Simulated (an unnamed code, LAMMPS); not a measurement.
# Settings and their price: glassy NaFeSi2O6 (120 atoms)

Density of this cell: 2.76 g/cm³. The cell holds 120 atoms: 12 Fe, 12 Na, 72 O and 24 Si. Its edges and angles: a = 11.856 Å, b = 11.856 Å, c = 11.856 Å, α = 90.0°, β = 90.0°, γ = 90.0°. 120 atoms (12 Fe, 12 Na, 72 O, 24 Si) placed at random at 2.76 g/cm³, melted at 4500 K for 20 ps at fixed volume with the Morse and Coulomb pair potential with partial charges (Pedone, Malavasi, Menziani, Cormack and Segre, J. Phys. Chem. B 110, 11780 (2006)). Quenched from 4500 K to 300 K at 10 K/ps and fixed volume, held 5 ps.

Geometry: as in the input.

Reference run: Kohn-Sham DFT, PBE, PAW (set soft_2), plane waves (unnamed code), cutoff 420 eV, Γ point, fermi-dirac smearing of 0.05 eV, spin polarised, started with 5 moments up and 7 down in a pattern of our own, ending at -9.6 μB in the cell.

| Property | Result |
| --- | --- |
| r.m.s. force component | 1.269 eV/Å |
| pressure | 2.938 GPa |
| gap (highest filled to lowest empty level) | 0.1361 eV |
| SCF cycles | 40 |
| time | 1.9 min on 8 threads of Arm Neoverse V1, shared host |

**Question.** The same geometry is run again with each of these changes. How far do the results move, and how long does each run take?
- own harder PAW set (930 eV)
- functional BLYP
- support functions medium
- k-mesh 2×2×2
- functional PBEsol
- support functions low
- hamiltonian.hubbard.double_counting = "fll" and hamiltonian.hubbard.sites = [{"species": "Fe", "l": "d", "u_eff": 8.0}]

Differences are against the plane-wave reference (Kohn-Sham DFT, PBE, PAW (set soft_2), plane waves), whose r.m.s. force component is 1.27 eV/Å. Energies are set beside the reference only for runs with its functional, potentials and electron count. Times are for 8 threads of Arm Neoverse V1, shared host. The reference's time includes grids, which some other runs skip.

| run | Δ force, r.m.s. (meV/Å) | share of r.m.s. force (%) | Δ energy (meV/atom) | Δ pressure (GPa) | cycles | time | host memory (GiB) | moment (μB) |
| --- | --- | --- | --- | --- | --- | --- | --- | --- |
| reference | - | - | - | - | 40 | 1.9 min | 4.6 | -9.6 |
| own harder PAW set (930 eV) | 6.26 | 0.493 | - | -0.0566 | 45 | 6.3 min | 14 | -9.6 |
| functional BLYP | 65.6 | 5.17 | - | 1.84 | 43 | 1.9 min | 4.6 | -9.5 |
| support functions medium | 0.964 | 0.0759 | -5.25 | -0.0041 | 48 | 13 min | 6.3 | -9.6 |
| k-mesh 2×2×2 | 5.59 | 0.440 | -0.348 | 0.0059 | 45 | 21 min | 24 | -9.6 |
| functional PBEsol | 75.7 | 5.96 | - | -3.07 | 42 | 1.9 min | 4.6 | -9.6 |
| support functions low | 1.12 | 0.088 | -5.25 | -0.0037 | 40 | 10 min | 6.3 | -9.6 |
| hamiltonian.hubbard.double_counting = "fll" and hamiltonian.hubbard.sites = [{"species": "Fe", "l": "d", "u_eff": 8.0}] | 209 | 16.5 | - | 0.894 | 23 | 90 s | 4.6 | -10.0 |

Among the changes of functional, dispersion, potentials or spin set against this reference that can be judged, functional PBEsol moves the forces most, by 76 meV/Å r.m.s. (6.0 %). Left aside here: hamiltonian.hubbard.double_counting = "fll" and hamiltonian.hubbard.sites = [{"species": "Fe", "l": "d", "u_eff": 8.0}] (209 meV/Å). Among numerical settings the force difference runs from 0.96 meV/Å (support functions medium) to 5.6 meV/Å (k-mesh 2×2×2). At 120 atoms the fastest of the runs at a preset level, support functions low, takes roughly 5.2 times the time of plane waves (whose run also made extra analyses, so the like-for-like ratio is larger), in 40 SCF cycles against 40. Differences between support functions and plane waves include what basis error the plane-wave run still has. In the spin-polarised runs the search for a state of lower energy was switched off. The run was spin polarised, started with 5 moments up and 7 down in a pattern of our own, ending at -9.6 μB in the cell; that starting order needn't be the real material's, and it bears on forces, charges and levels. Without a Hubbard term or exact exchange, open shells on Fe are likely too delocalised.

[Hosts, paths, dates, database ids (printed as entryN), source tags and the programs' standing remarks are cut or masked in the printed files.]
